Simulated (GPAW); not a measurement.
MgCO3 (Magnesite, R-3c), C K edge of atom 9, with 3 O at 1.29 Å (trigonal planar, site symmetry 32). Method: GPAW, LDA, full core hole (charged cell), 10-atom cell with 4.6 Å between holes, 6×6×6 k points, dipole transitions, Gaussian full width 0.9 eV up to 4 eV, rising linearly to 3.5 eV at 25 eV.

```
Mg O C
1.0
     2.31650    1.33743    5.00533
    -2.31650    1.33743    5.00533
     0.00000   -2.67486    5.00533
Mg O C
2 6 2
Direct
  0.00000 0.00000 0.00000
  0.50000 0.50000 0.50000
  0.52760 0.25000 0.97240
  0.25000 0.97240 0.52760
  0.97240 0.52760 0.25000
  0.47240 0.75000 0.02760
  0.75000 0.02760 0.47240
  0.02760 0.47240 0.75000
  0.25000 0.25000 0.25000
  0.75000 0.75000 0.75000
```

Energy from the lowest empty level; a common scale on which the isotropic spectrum has a mean of 1 over the first 20 eV.

```tsv
E (eV)	curve 1	curve 2
-2.0	0.00	0.00
-1.0	0.02	0.00
0.0	6.06	0.00
1.0	6.87	0.00
2.0	0.01	0.00
3.0	0.00	0.00
4.0	0.01	0.00
5.0	0.03	0.05
6.0	0.00	0.43
7.0	0.00	2.45
8.0	0.01	4.44
9.0	0.04	2.92
10.0	0.15	3.18
11.0	0.32	2.69
12.0	0.43	1.83
13.0	0.42	1.18
14.0	0.41	0.79
15.0	0.42	0.54
16.0	0.42	0.33
17.0	0.45	0.25
18.0	0.48	0.22
19.0	0.45	0.20
20.0	0.39	0.20
21.0	0.36	0.27
22.0	0.35	0.36
23.0	0.32	0.40
24.0	0.28	0.37
25.0	0.27	0.33
26.0	0.25	0.33
27.0	0.24	0.39
28.0	0.23	0.45
29.0	0.25	0.48
30.0	0.31	0.45
31.0	0.40	0.38
32.0	0.52	0.31
```

Q: The curves are for the electric vector along different Cartesian axes of the cell as given, averaged over the symmetry-equivalent atoms. Which is which?

Curve 1: along z (c), main maxima 0.5 eV (13.89). Curve 2: along x (⊥ c) (the other in-plane axis gives the same curve within 3 %), main maxima 7.9 eV (4.48) and 10.1 eV (3.19). A K edge sees empty p states; at this planar three-fold site the curve for the electric vector normal to the plane peaks at 0.5 eV, where it is mainly π* that absorbs: that direction carries over 70 % of the weight there. Each direction probes the empty orbitals that point along it. The holes are only 4.6 Å apart, so the shape is probably not converged with cell size; no larger cell was run here. The mesh is coarse (0.30 Å⁻¹ between points), so small maxima may be mesh ripples.

What the underlying runs cost (GPAW, LDA, MgCO3, 10 atoms, cutoff 500 eV), all on 2 MPI ranks of Arm Neoverse V2, shared host:

| run | k-mesh | spectrum's k-mesh | empty bands | core hole | wall time |
| --- | --- | --- | --- | --- | --- |
| SCF | 7×7×7 | – | – | – | 3.2 min |
| core-level spectrum | 5×5×5 | 6×6×6 | 59 | FCH | 4.2 min |

[Banner, clock and machine lines of the logs are left out without a mark of their own.]

[Logs are printed without paths, hosts, clocks, repeated set-up lines and the standing remarks that a program may print on its own settings, such as how far it seeks lower states.]

[Hosts, paths, dates, database ids (printed as entryN), source tags and the programs' standing remarks are cut or masked in the printed files.]

[Lists of maxima count a maximum above −3 eV only where it reaches 4 % of the highest in the window and stands out from its surroundings by 2 % of it (1.5 % where it reaches 55 %); shoulders and weaker maxima are passed over, and of the rest the first, up to two pre-edge ones and the few strongest are named.]
